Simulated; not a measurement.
The system is AlNi3, space group Pm-3m.

```xyz
4
Lattice="3.5231 0.0000 0.0000 0.0000 3.5231 0.0000 0.0000 0.0000 3.5231" Properties=species:S:1:pos:R:3 pbc="T T T"
Al    0.0000    0.0000    0.0000
Ni    0.0000    1.7615    1.7615
Ni    1.7615    0.0000    1.7615
Ni    1.7615    1.7615    0.0000
```

Method: PBE; plane-wave spin-polarised DFT, collinear, default PAW files, self-consistent single point. Run with cutoff 420 eV, 10×10×10 k-mesh, Fermi-Dirac occupations, smearing width 0.05 eV, initial order ferro +++, supercell matrix ([1, 0, 0], [0, 1, 0], [0, 0, 1]), start orbitals atoms, starting moments 0 1 1 1 μB. The run is spin-polarised. Functional: PBE. The cell is a computed entry of a database, at its computed volume; whether it is the phase that this substance takes at low temperature was not checked, so the results belong to this structure alone.

Question: Give the site moment at this level of theory.

The site moments add up to 0.76 μB, near the cell's 0.70 μB; the space between the atoms is polarised against them. Symmetry leaves 2 kinds of site among the 4 atoms, and equivalent atoms carry values of equal size. Of the site moment by atom, the largest in size is 0.260 μB, on Ni2.

Site moment by atom:

| atom | site moment (μB) |
| --- | --- |
| Al1 | -0.016 |
| Ni2 | 0.260 |
| Ni3 | 0.260 |
| Ni4 | 0.260 |

Measured cost of a run of the study that this comes from (SCF, PBE, spin-polarised, AlNi3, 4 atoms, k-mesh 10×10×10, cutoff 420 eV): 6.8 s on 2 threads of Arm Neoverse V2, shared host.

[Logs and program files are shortened in this print: banners, set-up blocks, solver, clock and traceback lines can be left out without a mark of their own.]

[Logs are printed without paths, hosts, clocks, repeated set-up lines and the standing remarks that a program may print on its own settings, such as how far it seeks lower states.]

[Hosts, paths, dates, database ids (printed as entryN), source tags and the programs' standing remarks are cut or masked in the printed files.]

[Where a cell is said to come from a database of computed structures, the database is the Materials Project.]
